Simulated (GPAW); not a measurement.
AlH3 (R-3c), treated twice.

```xyz
8
Lattice="2.2247 1.2844 3.9346 -2.2247 1.2844 3.9346 0.0000 -2.5688 3.9346" Properties=species:S:1:pos:R:3 pbc="T T T"
Al    0.0000    0.0000    0.0000
Al    0.0000    0.0000    5.9019
H     0.5695    1.2844    6.8855
H    -1.3971   -0.1490    6.8855
H     0.8276   -1.1354    6.8855
H    -0.5695   -1.2844    4.9182
H     1.3971    0.1490    4.9182
H    -0.8276    1.1354    4.9182
```

The cell and positions come from the Crystallography Open Database and are kept as given unless a step says otherwise.

The first (GPAW, G0W0 on LDA, PAW, 4×4×4 mesh, 105 bands, screening to 78 eV, Godby-Needs plasmon pole) moved the gap on the mesh from 1.96 eV to 4.09 eV.

Q: What gap does the second give (GPAW, one-shot HSE06 on LDA, PAW, 4×4×4 mesh, static)?

3.42 eV, that is −0.67 eV from the first. A hybrid holds a fixed share of exchange, and no screening is computed.

Measured cost of this study's runs, whether or not they are used above (GPAW, AlH3, 8 atoms, cutoff 600 eV), all on 4 MPI ranks of Arm Neoverse V1, shared host:

| run | level | k-mesh | bands | screening cutoff | frequencies | wall time |
| --- | --- | --- | --- | --- | --- | --- |
| SCF | LDA | 6×6×6 | – | – | – | 10 s |
| states at fixed density | LDA | 4×4×4 | 237 | – | – | 56 s |
| G0W0 | LDA | 4×4×4 | 105 | 78 eV | plasmon pole | 70 s |
| hybrid levels | HSE06 on LDA | 4×4×4 | – | – | – | 3.4 s |

Each time is that of one step. Some steps read the files of earlier runs, which need not all be listed here.

[Paths, hosts, dates, memory and timing lines, banners, echoed tables and standing remarks are left out of the program output.]

[Logs are printed without paths, hosts, clocks, repeated set-up lines and the standing remarks that a program may print on its own settings, such as how far it seeks lower states.]

[Runs of the session that timed out or met a known fault of the program may be left out.]

[Hosts, paths, dates, database ids (printed as entryN), source tags and the programs' standing remarks are cut or masked in the printed files.]
